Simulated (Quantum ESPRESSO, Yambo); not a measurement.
**A GW run on BN (Fmm2) in Yambo, with inputs changed**

What do changed inputs do to GW on BN (Fmm2)?

Program: Yambo 5.3.0. Level of theory: LDA and many-body steps on it, plane waves. Results are calculated unless marked as measured.

**1. Set-up**

The structure is orthorhombic, space group Fmm2 (No. 42). The conventional cell has a = 2.503 Å, b = 6.991 Å, c = 4.332 Å, α = 90.00°, β = 90.00°, γ = 90.00°. Nearest to B lie 3 N at 1.44 Å. N has 3 B at 1.44 Å nearest. Farther neighbours and most contacts between anions are not listed.

Coordinates:

```
B N
1.0
     0.00000    3.49532    2.16609
     1.25163    0.00000    2.16609
     1.25163    3.49532    0.00000
B N
1 1
Cartesian
  1.2516 3.4953 0.0002
  1.2516 3.4953 2.8881
```

The cell and positions are those that the Materials Project relaxed with its own functionals (PBE, PBE+U or r2SCAN), kept fixed. This is not the form that BN usually takes at ambient conditions.

**2. Base**

This step: Yambo 5.3.0; G0W0 on LDA, plane waves, norm-conserving pseudopotentials.

Now the one-shot GW correction: screening in the RPA, then the self-energy of the levels asked for.

File gw2.in:

```
HF_and_locXC
gw0
dyson
ppa
em1d
rim_cut
RandQpts= 1000000
RandGvec= 1 RL
EXXRLvcs= 72 Ry
VXCRLvcs= 288 Ry
Chimod= "HARTREE"
% BndsRnXp
 1 | 95 |
%
NGsBlkXp= 17 Ry
% LongDrXp
 1 | 1 | 1 |
%
% GbndRnge
 1 | 95 |
%
DysSolver= "n"
ExtendOut
PPAPntXp= 27.21138 eV
% QPkrange
 45 | 45 | 3 | 6 |
 13 | 13 | 3 | 6 |
 10 | 10 | 3 | 6 |
 1 | 1 | 3 | 6 |
%
```

On the command line:

```sh
> OMP_NUM_THREADS=1 mpirun -n 4 yambo -F gw2.in -J gw2 -C gw2 > gw2.log
```

The log of the run:

```text
 Yambo, version 5.3.0

 [02] CORE Variables Setup
 =========================

  [... cell, symmetries and grids as in the set-up ...]

  [02.05] Energies & Occupations
  ==============================

  [X] === General ===
  [X] Electronic Temperature                        :  0.000000  0.000000 [eV K]
  [X] Bosonic    Temperature                        :  0.000000  0.000000 [eV K]
  [X] Finite Temperature mode                       : no
  [X] El. density                                   :  0.42210E+24 [cm-3]
  [X] Fermi Level                                   :  4.034550 [eV]

  [X] === Gaps and Widths ===
  [X] Conduction Band Min                           :  3.680383 [eV]
  [X] Valence Band Max                              :  0.000000 [eV]
  [X] Filled Bands                                  :   4
  [X] Empty Bands                                   :    5  227
  [X] Direct Gap                                    :  4.442459 [eV]
  [X] Direct Gap localized at k                     :  10
  [X] Indirect Gap                                  :  3.680383 [eV]
  [X] Indirect Gap between kpts                     :   45   13
  [X] Last valence band width                       :  4.042802 [eV]
  [X] 1st conduction band width                     :  5.561481 [eV]

 [03] Transferred momenta grid and indexing
 ==========================================

 IBZ Q-points                                      :   46
 BZ  Q-points                                      :  216

 K/Q-points units:
 rlu = crystal or reduced units; cc = cartesian coordinates; iku = interal k-units

 Q [ 1]         [rlu]:  0.000000  0.000000  0.000000
 Q [ 2]         [rlu]: -0.82778E-16 -0.27266E-16  0.16667
 Q [ 3]         [rlu]: -0.12939E-15 -0.46124E-16  0.33333
 Q [ 4]         [rlu]:  0.66247E-16  0.10736E-16 -0.50000
 Q [ 5]         [rlu]: -0.51873E-16  0.16667      0.16667
 Q [ 6]         [rlu]: -0.11600E-15  0.16667      0.33333
 Q [ 7]         [rlu]:  0.75432E-16  0.16667     -0.50000
 Q [ 8]         [rlu]:  0.11082E-15  0.16667     -0.33333
 Q [ 9]         [rlu]:  0.73880E-16  0.16667     -0.16667
 Q [10]         [rlu]: -0.11772E-15  0.33333      0.33333
     [... 34 further rows ...]
 Q [45]         [rlu]:  0.500000  0.333333 -0.166667
 Q [46]         [rlu]: -0.50000     -0.50000     -0.21554E-16

 [04] Coloumb potential Random Integration (RIM)
 ===============================================

  [04.01] RIM initialization
  ==========================

  * Diagonal components only detected *

  8 x (sBL volume)        :  0.071831 [a.u.]
  sBZ random points       :  1000000
  Points outside the sBZ  :   7991667
  RL volume               :  1.939426 [a.u.]
  Integrated volume       :  1.941448 [a.u.]

  [04.02] RIM integrals
  =====================

  Gamma point sphere radius             :  0.075403 [a.u.]
  Points outside the sphere             :   799626
  [Int_sBZ(q=0) 1/q^2]*(Vol_sBZ)^(-1/3) =:  7.572149
                                 should be <:  7.795600

  Summary of Coulomb integrals for non-metallic bands |Q|[au] RIM/Bare

  Q [1] 0.100000E-4 0.971336 * Q [14] 0.158542 0.868248
  Q [19] 0.255831 1.116805 * Q [2] 0.267679 1.099636
  Q [9] 0.300973 1.053053 * Q [32] 0.317083 0.967442
  Q [15] 0.349174 1.022031 * Q [31] 0.407420 1.006907
  Q [5] 0.442744 1.040188 * Q [23] 0.450056 1.035930
  Q [20] 0.470274 1.029907 * Q [33] 0.471661 1.000445
[...]
Q [28] 0.830414 1.009136 * Q [10] 0.885489 1.010488
  Q [45] 0.886040 1.010185 * Q [24] 0.899570 1.009800
  Q [39] 0.900113 1.009487 * Q [13] 0.902920 1.006272

 [05] Dipoles
 ============

  [05.01] Setup: observables and procedures
  =========================================

 [06] Dynamic Dielectric Matrix (PPA)
 ====================================

 [WR./gw2//ndb.pp]---------------------------------------------------------------
  Brillouin Zone Q/K grids (IBZ/BZ)                :   46  216   46  216
  RL vectors                                       :  1979 [WF]
  Coulomb cutoff potential                         : none
  Electronic Temperature                           :  0.000000 [K]
  Bosonic    Temperature                           :  0.000000 [K]
  PPA    diel. fun.  energies                      : Slater exchange(X)+Perdew & Wang(C)
  wavefunctions                                    : Slater exchange(X)+Perdew & Wang(C)
  Global Gauge                                     : length
  X matrix size                                    :  155
  X band range                                     :    1   95
  X e/h energy range                               : -1.000000 -1.000000 [eV]
  X Time ordering                                  : R
  X Hxc Kernel                                     : HARTREE
  X Drude frequency                                :  0.000000  0.000000
  X poles                                          :  100.0000 [o/o]
  RL vectors in the sum                            :  1979
  [r,Vnl] included                                 : yes
  Field direction                                  :  0.577350E-5  0.577350E-5  0.577350E-5
  BZ energy Double Grid                            : no
  BZ energy DbGd points                            : 0
  BZ Q point size factor                           : -1.000000
  X Optical Averaged directions                    : none

 [07] Local Exchange-Correlation + Non-Local Fock
 ================================================

 [VXC] Plane waves :  10505
 [EXS] Plane waves :  1309

 QP @ state[ 1 ] K range:  1  1
 QP @ state[ 1 ] b range:   3   6
 QP @ state[ 2 ] K range:  10  10
 QP @ state[ 2 ] b range:   3   6
 QP @ state[ 3 ] K range:  13  13
 QP @ state[ 3 ] b range:   3   6
 QP @ state[ 4 ] K range:   45   45
 QP @ state[ 4 ] b range:   3   6

 [xc] Functional : Slater exchange(X)+Perdew & Wang(C)
 [xc] LIBXC used to calculate xc functional
  PP Number of Atomic Species                      :  2
  NLCC RL compoments                               :  10505
  PP Number of Atomic Species                      :  2
  NLCC RL compoments                               :  10505

 [xc] E_xc :  -3.636132 [Ha]
      E_xc :  -7.272263 [Ry]

  Local XC kind (lXC) : Slater exchange(X)+Perdew & Wang(C)
  Non-Local XC kind (nlXC) : Hartree-Fock

  Corrections @ K [1] :  [eV]
 <3|nlXC|3> = -22.62063  0.75123E-17 <3|lXC|3> = -18.18891  0.000000
 <4|nlXC|4> = -22.65896  0.22292E-16 <4|lXC|4> = -18.20675  0.18882E-15
 <5|nlXC|5> = -4.060882 -0.25491E-17 <5|lXC|5> = -8.586310  0.000000
 <6|nlXC|6> = -7.387177 -0.41905E-18 <6|lXC|6> = -14.33156 -0.18882E-15

  Corrections @ K [10] :  [eV]
 <3|nlXC|3> = -22.63124  0.68589E-17 <3|lXC|3> = -15.99922 -0.47204E-16
 <4|nlXC|4> = -19.47780 -0.15530E-16 <4|lXC|4> = -16.22678 -0.56645E-15
[...]
Corrections @ K [13] :  [eV]
[...]
Corrections @ K [45] :  [eV]
[...]
<4|nlXC|4> = -19.69606 -0.18576E-16 <4|lXC|4> = -16.53119 -0.18882E-15
 <5|nlXC|5> = -5.813975 -0.50474E-17 <5|lXC|5> = -11.38521  0.000000
 <6|nlXC|6> = -4.814170  0.11514E-18 <6|lXC|6> = -11.26791 -0.47204E-16

 [08] Dyson equation: Newton solver
 ==================================

  [08.01] G0W0 (W PPA)
  ====================

  [  GW  ] Bands range     :    1   95
  [GW/PPA] G damping       :  0.100000 [eV]

  QP @ state[ 1 ] K range:  1  1
  QP @ state[ 1 ] b range:   3   6
  QP @ state[ 2 ] K range:  10  10
  QP @ state[ 2 ] b range:   3   6
  QP @ state[ 3 ] K range:  13  13
  QP @ state[ 3 ] b range:   3   6
  QP @ state[ 4 ] K range:   45   45
  QP @ state[ 4 ] b range:   3   6

   Sc/G bands                                       :    1   95
   Sc/G damping                                     :  0.100000 ev
   Sc bands terminator                              : no
   Sx RL components                                 :  1309

   QP @ state[ 1 ] K range                          :  1  1
   QP @ state[ 1 ] b range                          :   3   6
   QP @ state[ 2 ] K range                          :  10  10
   QP @ state[ 2 ] b range                          :   3   6
   QP @ state[ 3 ] K range                          :  13  13
   QP @ state[ 3 ] b range                          :   3   6
   QP @ state[ 4 ] K range                          :   45   45
   QP @ state[ 4 ] b range                          :   3   6
   GF energies kind                                 : Slater exchange(X)+Perdew & Wang(C)
   GF WF`s kind                                     : Slater exchange(X)+Perdew & Wang(C)
   Xs energies kind                                 : Slater exchange(X)+Perdew & Wang(C)
   Xs WF`s kind                                     : Slater exchange(X)+Perdew & Wang(C)

 [11] Game Over & Game summary
```

Wall time 4.8 min (4 MPI ranks of Arm Neoverse V1, shared host); peak memory 2 GiB; 19 min of CPU time.

Numbers from this step:

```yaml
g0w0_gap_on_the_mesh: 5.412 eV
starting_gap_on_the_mesh: 3.680 eV
k_of_the_valence_top: -0.5, 0.3333, -0.1667
k_of_the_conduction_bottom: 0, -0.5, -0.5
least_direct_g0w0_gap_on_the_computed_points: 6.270 eV
z_at_the_valence_top: 0.8081
z_at_the_conduction_bottom: 0.8421
```

The gap on the mesh goes from 3.68 eV to 5.41 eV, a correction of +1.73 eV.

**3. More G vectors in the random integration**

gw6.in, as its differences from gw2.in of step 2:

```diff
@@ -7,3 +7,3 @@
 RandQpts= 1000000
-RandGvec= 1 RL
+RandGvec= 59 RL
 EXXRLvcs= 72 Ry
@@ -30 +30,2 @@
 %
+QpgFull
```

On the command line:

```sh
> OMP_NUM_THREADS=1 mpirun -n 4 yambo -F gw6.in -J gw6,gw2_W -C gw6 > gw6.log
```

The log of the run:

```text
 Yambo, version 5.3.0

 [02] CORE Variables Setup
 =========================

  [... cell, symmetries and grids as in the set-up ...]

  [02.05] Energies & Occupations
  ==============================

  [X] === General ===
  [X] Electronic Temperature                        :  0.000000  0.000000 [eV K]
  [X] Bosonic    Temperature                        :  0.000000  0.000000 [eV K]
  [X] Finite Temperature mode                       : no
  [X] El. density                                   :  0.42210E+24 [cm-3]
  [X] Fermi Level                                   :  4.034550 [eV]

  [X] === Gaps and Widths ===
  [X] Conduction Band Min                           :  3.680383 [eV]
  [X] Valence Band Max                              :  0.000000 [eV]
  [X] Filled Bands                                  :   4
  [X] Empty Bands                                   :    5  227
  [X] Direct Gap                                    :  4.442459 [eV]
  [X] Direct Gap localized at k                     :  10
  [X] Indirect Gap                                  :  3.680383 [eV]
  [X] Indirect Gap between kpts                     :   45   13
  [X] Last valence band width                       :  4.042802 [eV]
  [X] 1st conduction band width                     :  5.561481 [eV]

 [03] Transferred momenta grid and indexing
 ==========================================

 IBZ Q-points                                      :   46
 BZ  Q-points                                      :  216

 K/Q-points units:
 rlu = crystal or reduced units; cc = cartesian coordinates; iku = interal k-units

 Q [ 1]         [rlu]:  0.000000  0.000000  0.000000
 Q [ 2]         [rlu]: -0.82778E-16 -0.27266E-16  0.16667
 Q [ 3]         [rlu]: -0.12939E-15 -0.46124E-16  0.33333
[...]
8 x (sBL volume)        :  0.071831 [a.u.]
  sBZ random points       :  1000000
  Points outside the sBZ  :   7991667
  RL volume               :  1.939426 [a.u.]
  Integrated volume       :  1.941448 [a.u.]

  [04.02] RIM integrals
  =====================

  Gamma point sphere radius             :  0.075403 [a.u.]
  Points outside the sphere             :   799626
  [Int_sBZ(q=0) 1/q^2]*(Vol_sBZ)^(-1/3) =:  7.572149
                                 should be <:  7.795600

  Summary of Coulomb integrals for non-metallic bands |Q|[au] RIM/Bare

  Q [1] 0.100000E-4 0.971336 * Q [14] 0.158542 0.868248
  Q [19] 0.255831 1.116805 * Q [2] 0.267679 1.099636
  Q [9] 0.300973 1.053053 * Q [32] 0.317083 0.967442
[...]
Q [45] 0.886040 1.010185 * Q [24] 0.899570 1.009800
  Q [39] 0.900113 1.009487 * Q [13] 0.902920 1.006272

 [05] Dipoles
 ============

  [05.01] Setup: observables and procedures
  =========================================

 [06] Dynamic Dielectric Matrix (PPA)
 ====================================

   Sc/G bands                                       :    1   95
   Sc/G damping                                     :  0.100000 ev
   Sc bands terminator                              : no
   Sx RL components                                 :  1309

   QP @ state[ 1 ] K range                          :  1  1
   QP @ state[ 1 ] b range                          :   3   6
   QP @ state[ 2 ] K range                          :  10  10
   QP @ state[ 2 ] b range                          :   3   6
   QP @ state[ 3 ] K range                          :  13  13
   QP @ state[ 3 ] b range                          :   3   6
   QP @ state[ 4 ] K range                          :   45   45
   QP @ state[ 4 ] b range                          :   3   6
   GF energies kind                                 : Slater exchange(X)+Perdew & Wang(C)
   GF WF`s kind                                     : Slater exchange(X)+Perdew & Wang(C)
   Xs energies kind                                 : Slater exchange(X)+Perdew & Wang(C)
   Xs WF`s kind                                     : Slater exchange(X)+Perdew & Wang(C)

 [11] Game Over & Game summary
```

Run time: 9.5 min. Hardware: 4 MPI ranks; peak memory 2 GiB.

Numbers from this step:

* G0W0 gap on the mesh: 5.419 eV
* starting gap on the mesh: 3.680 eV
* k of the valence top: -0.5, 0.3333, -0.1667
* k of the conduction bottom: 0, -0.5, -0.5
* least direct G0W0 gap on the computed points: 6.277 eV
* Z at the valence top: 0.8080
* Z at the conduction bottom: 0.8420

Against G0W0 in Yambo (6×6×6 mesh, 95 bands, screening to 231.3 eV, Godby-Needs plasmon pole), the gap moves by +0.007 eV.

(Part 1 of 2 ends here.)

[Paths, hosts, dates, memory and timing lines, banners, echoed tables and standing remarks are left out of the program output.]

[Logs are printed without paths, hosts, clocks, repeated set-up lines and the standing remarks that a program may print on its own settings, such as how far it seeks lower states.]

[Runs of the session that timed out or met a known fault of the program may be left out.]

[Hosts, paths, dates, database ids (printed as entryN), source tags and the programs' standing remarks are cut or masked in the printed files.]

[This study's Quantum ESPRESSO runs used version 7.5.]
